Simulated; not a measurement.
# Magnetic state of CeP2Pd2 from several starts, part 2 of 2

Does CeP2Pd2 prefer parallel or opposed moments?

Plane-wave spin-polarised DFT; first run at PBE with U = 6 eV on Ce f; each input names its own settings.

So far. Step 2 (Run 1 (ferro +)): The run ends ferromagnetic, with moments up to 0.985 μB.

In doubt: a part-filled 4f shell, where there is one, can sit in one of many states (step 5), so energies may not be the lowest and differences between runs may mislead; couplings from runs with rigid moments are approximate, which bears on exchange couplings and what follows from them; derivatives with an open 4f shell can jump between states (in some of the runs), which bears on exchange couplings and what follows from them.

## 3. Run 2 (antiferro q=(0,0,1/2) +−)

Level of this step: PBE with U = 6 eV on Ce f; plane-wave spin-polarised DFT, collinear, default PAW files, self-consistent single point.

Wavevectors q are in fractions of the reciprocal vectors of the first cell as typed.

Now an order with opposed moments, at the same cutoff and smearing.

To compare like with like, the orbital state of the lowest run so far is carried over.

The cell is doubled to 10 atoms to hold this order.

input.yaml reads:

```yaml
crystal:
  lattice:
    - [-2.06797807, 2.06797807, 5.01595997]
    - [2.06797807, -2.06797807, 5.01595997]
    - [4.13595614, 4.13595614, -10.03191994]
  atoms:
    - { symbol: Ce, position: [0.0, 0.0, 0.0], spin: 1.0 }
    - { symbol: Ce, position: [0.0, 0.0, 0.5], spin: -1.0 }
    - { symbol: P, position: [0.38855703, 0.38855703, 0.0] }
    - { symbol: P, position: [0.38855703, 0.38855703, 0.5] }
    - { symbol: P, position: [0.61144297, 0.61144297, 0.0] }
    - { symbol: P, position: [0.61144297, 0.61144297, 0.5] }
    - { symbol: Pd, position: [0.75, 0.25, 0.25] }
    - { symbol: Pd, position: [0.75, 0.25, 0.75] }
    - { symbol: Pd, position: [0.25, 0.75, 0.25] }
    - { symbol: Pd, position: [0.25, 0.75, 0.75] }
magnetization:
  spin_polarized: true
kpoints:
  mp_grid: { grid: [16, 16, 8] }
hamiltonian:
  xc: pbe
  hubbard:
    occupation_matrices:
      a0_more:
        matrix:
          - [0.0056, 0.0, 0.0, -0.0002, 0.0, 0.0, 0.0]
          - [0.0, 0.0081, 0.0, 0.0, 0.0, 0.0025, 0.0]
          - [0.0, 0.0, 0.6104, 0.0, 0.0, 0.0, -0.4808]
          - [-0.0002, 0.0, 0.0, 0.0114, 0.0, 0.0, 0.0]
          - [0.0, 0.0, 0.0, 0.0, 0.0083, 0.0, 0.0]
          - [0.0, 0.0025, 0.0, 0.0, 0.0, 0.0062, 0.0]
          - [0.0, 0.0, -0.4808, 0.0, 0.0, 0.0, 0.3862]
      a0_less:
        matrix:
          - [0.0053, 0.0, 0.0, 0.0001, 0.0, 0.0, 0.0]
          - [0.0, 0.007, 0.0, 0.0, 0.0, 0.0021, 0.0]
          - [0.0, 0.0, 0.0061, 0.0, 0.0, 0.0, -0.0012]
          - [0.0001, 0.0, 0.0, 0.0099, 0.0, 0.0, 0.0]
          - [0.0, 0.0, 0.0, 0.0, 0.0078, 0.0, 0.0]
          - [0.0, 0.0021, 0.0, 0.0, 0.0, 0.0057, 0.0]
          - [0.0, 0.0, -0.0012, 0.0, 0.0, 0.0, 0.0053]
    sites:
      - { site: 0, l: f, u_eff: 6.0, starting_ns: [{ spin: up, occupation_matrix: a0_more }, { spin: down, occupation_matrix: a0_less }] }
      - { site: 1, l: f, u_eff: 6.0, starting_ns: [{ spin: up, occupation_matrix: a0_less }, { spin: down, occupation_matrix: a0_more }] }
scf:
  occupations: { method: fermi_dirac, width: 0.15 }
  lower_state_search: "off"
checkpoint:
  write: ground.run
  compress: false
  write_wavefunctions: false
  write_every: 100000
```

Started as:

```
$ dft run input.yaml --threads 4 --pin off --max-ram 8192MiB --backend cpu --events-out ev --progress --plain --runs-dir out
```

Numbers of over 12 decimals in the logs are rounded to 6 here.

What it wrote:

```text
Warning: crystal.symmetry: narrowed to the stabiliser of the occupation matrices — unitary ops 8 → 4, anti-unitary 8 → 4; lowered by the specified shells (site 0, l: f), (site 1, l: f); largest admitted image defect 2.2e-16, smallest excluded 6.0e-1 — at a splitting's scale: the group the occupation matrices' own texture admits
Ce: projections on atomic orbitals take those of the free atom [Kr 4d10] 4f1 5s2 5p6 5d1 6s2, of charge +0.00 (hamiltonian.pseudopotentials.projection_atoms); the dataset's partial waves leave at most 1.4e-5 of an orbital's norm unspanned inside its sphere
P: projections on atomic orbitals take those of the free atom [Ne] 3s2 3p3, of charge +0.00 (hamiltonian.pseudopotentials.projection_atoms); the dataset's partial waves leave at most 1.0e-7 of an orbital's norm unspanned inside its sphere
Pd: projections on atomic orbitals take those of the free atom [Ar 3d10] 4s2 4p6 4d10, of charge +0.00 (hamiltonian.pseudopotentials.projection_atoms); the dataset's partial waves leave at most 1.0e-5 of an orbital's norm unspanned inside its sphere
band count auto-derived: 77, from the close of a first SCF at 71 (N_el = 116.0; filled up to band 58; 71 by the electrons, moments and atoms)
Engine: dft, aarch64-unknown-linux-gnu
Pseudopotentials: kind: paw
Pseudopotential: Ce, paw, valence charge 12, recommended cutoff 420 eV (normal), Ce.paw
Pseudopotential: P, paw, valence charge 5, recommended cutoff 420 eV (normal), P.paw
Pseudopotential: Pd, paw, valence charge 18, recommended cutoff 420 eV (normal), Pd.paw
Functional definition: PBE
  parameter kappa = 0.804
  parameter beta = 0.066725
  exchange = pbe_x(kappa = kappa, mu = beta*pi^2/3)
  correlation = pbe_c(beta = beta)
Crystal: 10 atoms, lattice volume = 171.607 Å³
Basis set: ecut = 420 eV, 3367 PW (Γ)
Bands: 71, of which v1, the nominal top of the filled ones, is band 58 counted from 1 (57 counted from 0)
Symmetry: 4 space group operations
k-points: 554 of 2048
Non-local potential: Ce, projectors of the file, l = 0: 3, l = 1: 2, l = 2: 2, l = 3: 3
Non-local potential: P, projectors of the file, l = 0: 2, l = 1: 2, l = 2: 2
Non-local potential: Pd, projectors of the file, l = 0: 2, l = 1: 2, l = 2: 2, l = 3: 1
PAW form: soft (Blöchl's): semilocal exchange-correlation on the pseudo side does not see the compensation charge
PAW one-centre angular grid: Ce, 590 points (default); XC on 64 Gauss nodes
PAW one-centre angular grid: P, 110 points (default); XC on 64 Gauss nodes
PAW one-centre angular grid: Pd, 590 points (default); XC on 64 Gauss nodes
Initial density: superposition of atomic densities (chi_scale 0.1, normalization cell, long waves kept (reshape's long-wave potential 0.00 eV rms))
Starting moments: Σ|m| = 2 μB on 2 of 10 sites
Initial wavefunctions: pseudopotential atomic-orbital guess
Functional: x = pbe(κ = 0.804, μ = 0.219515), c = pbe(β = 0.066725)
[...]
SCF iter   1: F=—  HF=-44103.427397 eV  |F-HF|=—  |Δ(HF+E_count)|=         —  Δρ=1.54e-1 (↑1.54e-1 ↓1.54e-1)  dr2=2.91e2  dr2_m=1.16e0  M=0.000 μB ∫|m|=2.282 μB  β_m=1.00  ethr=3.10e-3  ⟨swp⟩=10.2  Hψ=194301  notcnv=0
preconditioner: auto → Kerker (q_TF=auto, 2.556 Å⁻¹)  [metal: Δε(μ)=0.001 eV  Ē_g=8.637 eV  σ=0.150 eV  W_gap=0.00  n_scr=58 (ndim 8)  ℏωp=25.4 eV  f_vac=0.001  D(μ)=9.35/eV (n_scr^D=82)]
spin=Collinear: Kerker preconditioning applied to the charge; magnetization (m = ρ↑ − ρ↓) channel mixes plain (no charge-response kernel on spin).
SCF iter   2: F=—  HF=-44075.108407 eV  |F-HF|=—  |Δ(HF+E_count)|=    2.83e1  Δρ=3.72e-2 (↑3.72e-2 ↓3.72e-2)  dr2=6.96e0  dr2_m=5.96e-3  M=0.000 μB ∫|m|=2.079 μB  β_m=0.30  ethr=3.10e-3  ⟨swp⟩=7.9  Hψ=132391  notcnv=0  defer=89
SCF iter   3: F=—  HF=-44074.177083 eV  |F-HF|=—  |Δ(HF+E_count)|=   9.31e-1  Δρ=2.55e-2 (↑2.55e-2 ↓2.55e-2)  dr2=3.00e0  dr2_m=5.39e-3  M=0.000 μB ∫|m|=2.116 μB  β_m=1.00  ethr=3.10e-3  ⟨swp⟩=5.5  Hψ=83290  notcnv=0  defer=87
SCF iter   4: F=—  HF=-44073.491496 eV  |F-HF|=—  |Δ(HF+E_count)|=   6.86e-1  Δρ=5.23e-3 (↑5.23e-3 ↓5.23e-3)  dr2=1.69e-1  dr2_m=4.47e-3  M=0.000 μB ∫|m|=2.152 μB  β_m=1.00  ethr=2.58e-3  ⟨swp⟩=9.0  Hψ=142142  notcnv=0  defer=152
SCF iter   5: F=—  HF=-44073.515381 eV  |F-HF|=—  |Δ(HF+E_count)|=   2.39e-2  Δρ=2.95e-3 (↑2.95e-3 ↓2.95e-3)  dr2=5.28e-2  dr2_m=7.98e-4  M=0.000 μB ∫|m|=2.147 μB  β_m=1.00  ethr=1.46e-4  ⟨swp⟩=3.2  Hψ=84644  notcnv=0  defer=30
SCF iter   6: F=—  HF=-44073.528787 eV  |F-HF|=—  |Δ(HF+E_count)|=   1.34e-2  Δρ=1.28e-3 (↑1.28e-3 ↓1.28e-3)  dr2=2.24e-2  dr2_m=4.03e-5  M=0.000 μB ∫|m|=2.144 μB  β_m=0.30  ethr=4.55e-5  ⟨swp⟩=5.1  Hψ=81167  notcnv=0  defer=96
Mixer restart at iter 6: flushing history
spin-set hold released at iteration 6 (site moments contracting): the magnetisation degrees of freedom join the quasi-Newton model from the next iteration; the mixer history was flushed
SCF iter   7: F=—  HF=-44073.536530 eV  |F-HF|=—  |Δ(HF+E_count)|=   7.74e-3  Δρ=6.42e-4 (↑6.42e-4 ↓6.42e-4)  dr2=7.78e-3  dr2_m=1.00e-5  M=0.000 μB ∫|m|=2.144 μB  β_m=0.58  ethr=1.93e-5  ⟨swp⟩=2.3  Hψ=66292  notcnv=0  defer=20
SCF iter   8: F=—  HF=-44073.545607 eV  |F-HF|=—  |Δ(HF+E_count)|=   9.08e-3  Δρ=3.25e-4 (↑3.25e-4 ↓3.25e-4)  dr2=2.08e-3  dr2_m=3.13e-6  M=0.000 μB ∫|m|=2.144 μB  β_m=0.60  ethr=6.70e-6  ⟨swp⟩=2.6  Hψ=71835  notcnv=0  defer=37
SCF iter   9: F=—  HF=-44073.545535 eV  |F-HF|=—  |Δ(HF+E_count)|=   7.15e-5  Δρ=1.35e-4 (↑1.35e-4 ↓1.35e-4)  dr2=3.63e-4  dr2_m=4.35e-7  M=0.000 μB ∫|m|=2.143 μB  β_m=0.80  ethr=1.79e-6  ⟨swp⟩=2.4  Hψ=61120  notcnv=0  defer=14
SCF iter  10: F=—  HF=-44073.545461 eV  |F-HF|=—  |Δ(HF+E_count)|=   7.46e-5  Δρ=4.60e-5 (↑4.60e-5 ↓4.60e-5)  dr2=3.98e-5  dr2_m=1.76e-7  M=0.000 μB ∫|m|=2.143 μB  β_m=0.87  ethr=3.13e-7  ⟨swp⟩=2.0  Hψ=64433  notcnv=0  defer=7
SCF iter  11: F=—  HF=-44073.545496 eV  |F-HF|=—  |Δ(HF+E_count)|=   3.56e-5  Δρ=1.37e-5 (↑1.37e-5 ↓1.37e-5)  dr2=4.16e-7  dr2_m=1.29e-7  M=0.000 μB ∫|m|=2.142 μB  β_m=0.94  ethr=3.43e-8  ⟨swp⟩=2.1  Hψ=65214  notcnv=0  defer=5
SCF iter  12: F=—  HF=-44073.545501 eV  |F-HF|=—  |Δ(HF+E_count)|=   5.22e-6  Δρ=9.11e-6 (↑9.11e-6 ↓9.11e-6)  dr2=1.90e-7  dr2_m=6.38e-8  M=0.000 μB ∫|m|=2.143 μB  β_m=0.97  ethr=8.62e-11  ⟨swp⟩=16.2  Hψ=247160  notcnv=0
SCF iter  13: F=—  HF=-44073.545505 eV  |F-HF|=—  |Δ(HF+E_count)|=   3.53e-6  Δρ=6.00e-6 (↑6.00e-6 ↓6.00e-6)  dr2=1.33e-7  dr2_m=2.36e-8  M=0.000 μB ∫|m|=2.143 μB  β_m=0.98  ethr=8.62e-11  ⟨swp⟩=7.4  Hψ=157711  notcnv=0
```

The job ended after 4.3 min (4 threads of Arm Neoverse V2, shared host; peak memory 7.3 GiB).

Residual by cycle:

cycle, log10 residual and a bar from the least value:
```
        1        2.5 ##############################
        2        0.8 #########################
        3        0.5 ########################
        4       -0.8 ####################
        5       -1.3 ##################
        6       -1.6 #################
        8       -2.7 #############
        9       -3.4 ###########
       10       -4.4 ########
       11       -6.4 ##
       12       -6.7 
       13       -6.9
```

The run was cut off at its time limit.

After 13 cycles the residual stands at 1.3e-7.

## 4. Order 3, typed as antiferro q=(0,1/2,0) +−

To compare like with like, the orbital state of the lowest run so far is carried over.

The cell is doubled to 10 atoms to hold this order.

input.yaml, the sections that differ from step 3:

```yaml
crystal:
  lattice:
    - [-2.06797807, 2.06797807, 5.01595997]
    - [4.13595614, -4.13595614, 10.03191994]
    - [2.06797807, 2.06797807, -5.01595997]
  atoms:
    - { symbol: Ce, position: [0.0, 0.0, 0.0], spin: 1.0 }
    - { symbol: Ce, position: [0.0, 0.5, 0.0], spin: -1.0 }
    - { symbol: P, position: [0.38855703, 0.194278515, 0.0] }
    - { symbol: P, position: [0.38855703, 0.694278515, 0.0] }
    - { symbol: P, position: [0.61144297, 0.305721485, 0.0] }
    - { symbol: P, position: [0.61144297, 0.805721485, 0.0] }
    - { symbol: Pd, position: [0.75, 0.125, 0.5] }
    - { symbol: Pd, position: [0.75, 0.625, 0.5] }
    - { symbol: Pd, position: [0.25, 0.375, 0.5] }
    - { symbol: Pd, position: [0.25, 0.875, 0.5] }
kpoints:
  mp_grid: { grid: [16, 8, 16] }
# magnetization, hamiltonian, scf, checkpoint: as in step 3
```

What it wrote:

```text
Ce: projections on atomic orbitals take those of the free atom [Kr 4d10] 4f1 5s2 5p6 5d1 6s2, of charge +0.00 (hamiltonian.pseudopotentials.projection_atoms); the dataset's partial waves leave at most 1.4e-5 of an orbital's norm unspanned inside its sphere
P: projections on atomic orbitals take those of the free atom [Ne] 3s2 3p3, of charge +0.00 (hamiltonian.pseudopotentials.projection_atoms); the dataset's partial waves leave at most 1.0e-7 of an orbital's norm unspanned inside its sphere
[...]
SCF iter  11: F=—  HF=-44073.546670 eV  |F-HF|=—  |Δ(HF+E_count)|=   4.75e-5  Δρ=1.36e-5 (↑1.36e-5 ↓1.36e-5)  dr2=4.19e-7  dr2_m=1.24e-7  M=0.000 μB ∫|m|=2.176 μB  β_m=0.94  ethr=3.55e-8  ⟨swp⟩=2.1  Hψ=65501  notcnv=0  defer=1
SCF iter  12: F=—  HF=-44073.546675 eV  |F-HF|=—  |Δ(HF+E_count)|=   4.98e-6  Δρ=9.01e-6 (↑9.01e-6 ↓9.01e-6)  dr2=1.78e-7  dr2_m=6.24e-8  M=0.000 μB ∫|m|=2.176 μB  β_m=0.97  ethr=8.62e-11  ⟨swp⟩=16.2  Hψ=251336  notcnv=0
SCF iter  13: F=—  HF=-44073.546679 eV  |F-HF|=—  |Δ(HF+E_count)|=   3.36e-6  Δρ=6.04e-6 (↑6.04e-6 ↓6.04e-6)  dr2=1.29e-7  dr2_m=2.48e-8  M=0.000 μB ∫|m|=2.176 μB  β_m=0.98  ethr=8.62e-11  ⟨swp⟩=7.4  Hψ=156702  notcnv=0
```

It took 4.3 min on 4 threads; peak memory 7.3 GiB.

Residual by cycle:

cycle, log10 residual and a bar from the least value:
```
        1        2.5 ##############################
        2        0.8 #########################
        3        0.5 ########################
        4       -0.8 ####################
        5       -1.3 ##################
        6       -1.6 #################
        8       -2.7 ##############
        9       -3.4 ###########
       10       -4.4 ########
       11       -6.4 ##
       12       -6.7 
       13       -6.9
```

The run was cut off at its time limit.

After 13 cycles the residual stands at 1.3e-7.

## 5. Start 4: antiferro q=(1/2,1/2,1/2) +−

The density is converged from the given moments; the state reached depends on that start.

To compare like with like, the orbital state of the lowest run so far is carried over.

This order needs a doubled cell of 10 atoms.

input.yaml, the sections that differ from step 4:

```yaml
crystal:
  lattice:
    - [-4.13595614, 4.13595614, 10.03191994]
    - [0.0, 0.0, 10.03191994]
    - [0.0, 4.13595614, 0.0]
  atoms:
    - { symbol: Ce, position: [0.0, 0.0, 0.0], spin: 1.0 }
    - { symbol: Ce, position: [0.5, 0.0, 0.0], spin: -1.0 }
    - { symbol: P, position: [0.0, 0.38855703, 0.0] }
    - { symbol: P, position: [0.5, 0.38855703, 0.0] }
    - { symbol: P, position: [0.0, 0.61144297, 0.0] }
    - { symbol: P, position: [0.5, 0.61144297, 0.0] }
    - { symbol: Pd, position: [0.0, 0.25, 0.5] }
    - { symbol: Pd, position: [0.5, 0.25, 0.5] }
    - { symbol: Pd, position: [0.5, 0.75, 0.5] }
    - { symbol: Pd, position: [0.0, 0.75, 0.5] }
kpoints:
  mp_grid: { grid: [8, 16, 16] }
# magnetization, hamiltonian, scf, checkpoint: as in step 4
```

What it wrote:

```text
[...]
k-point 1 ↑: bands = [... 54 lower, 15.0149, 15.0681, 15.5256, 16.1164, 16.5921, 17.2020, 17.8975, 18.0067, ... 15 higher]
  k-point 2 ↑: bands = [... 54 lower, 15.0999, 15.2363, 15.2368, 16.7301, 16.9090, 16.9142, 17.2798, 17.6508, ... 15 higher]
  k-point 364 ↓: bands = [... 54 lower, 13.7376, 15.3446, 15.3485, 15.3526, 15.3560, 16.8466, 16.8672, 19.0646, ... 15 higher]
Occupation matrices written to <dir>
[key lines of the parts left out:]
SCF converged after 16 iterations (14 of them on 71 bands)
Magnetization: 0.0000 μB (58.0000 up, 58.0000 down)
Free energy (F): -44073.546435 eV
Fermi energy:    16.208942 eV
```

The job ended after 3.6 min (4 threads; peak memory 6.3 GiB; 14 min of CPU time).

The run ends antiferromagnetic, with moments up to 0.986 μB, 0.105 meV an atom above the first run in free energy.

## 6. Energies of the orders

Lowest of the starts tried; no proof of the ground state. Ranking, by row:

```csv
typed order,final state,order kept,energy over the lowest (meV an atom),energy (meV a magnetic atom),largest moment (μB),net moment (μB a cell),atoms
ferro +,ferromagnetic,yes,0,0,0.985,1.001,5
"antiferro q=(1/2,1/2,1/2) +-",antiferromagnetic,yes,0.105,0.524,0.986,0,10
```

## 7. Outcome

* lowest state found: ferromagnetic (typed ferro +)
* largest site moment in that state: 0.985 μB
* net moment a cell in that state: 1 μB
* next state: antiferromagnetic, 0.524 meV a magnetic atom higher

What this shows: Of the runs that finished, the ferromagnetic state from the start «ferro +» lies lowest, with moments up to 0.985 μB, 0.52 meV a magnetic atom below the next, an antiferromagnetic state. The two lowest states lie so close that the mesh, the functional or spin–orbit coupling could swap them. The moments on Ce change by no more than 1 % between the orders, so they keep their size. A coupling run on the lowest state with moments reads a negative rotation (-0.14 meV a cell at q = (0.31, -0.31, 0.31) of its cell, a point of a coarse mesh), so another order, collinear or not, may lie lower; for orders in the ranking the self-consistent energies outweigh this reading. Not in the ranking, since the run did not finish: «antiferro q=(0,0,1/2) +−» and «antiferro q=(0,1/2,0) +−». These are free energies at a smearing of 0.15 eV; extrapolated to zero width the step to the next state is 0.674 meV a magnetic atom.

Caveats: Only free energies at a smearing of 0.15 eV are compared; with states at the Fermi level the differences shift at zero width. Only 2 distinct collinear end states were compared; further patterns, canted and longer-period orders are not in the ranking. Computed site moments are spin alone, and a bulk measurement is set against the net moment of the parallel state; measured ones hold the orbital part as well. The cell is a computed entry of a database, at its computed volume; whether it is the phase that this substance takes at low temperature was not checked, so the results belong to this structure alone. Compounds of Ce, Sm and Yb can be of mixed valence; a U then imposes a local moment that the real crystal need not have. Open f shells have many stationary orbital fillings and no spin–orbit coupling acts here, so the state need not be the lowest and spin-only moments miss the orbital part.

Comparison with the measured values:

| quantity | measured | PBE with U = 6 eV on Ce f |
| --- | --- | --- |
| moment (net of the parallel state, a Ce) (μB) | 1 | 1.00 (+0.1 %) |

Measured values from arxiv:1312.6746 (2013).

Verdict: The moment is off by +0.1 %. No cell relaxation is part of this session.

[Logs and program files are shortened in this print: banners, set-up blocks, solver, clock and traceback lines can be left out without a mark of their own.]

[Logs are printed without paths, hosts, clocks, repeated set-up lines and the standing remarks that a program may print on its own settings, such as how far it seeks lower states.]

[Hosts, paths, dates, database ids (printed as entryN), source tags and the programs' standing remarks are cut or masked in the printed files.]

[Where a cell is said to come from a database of computed structures, the database is the Materials Project.]
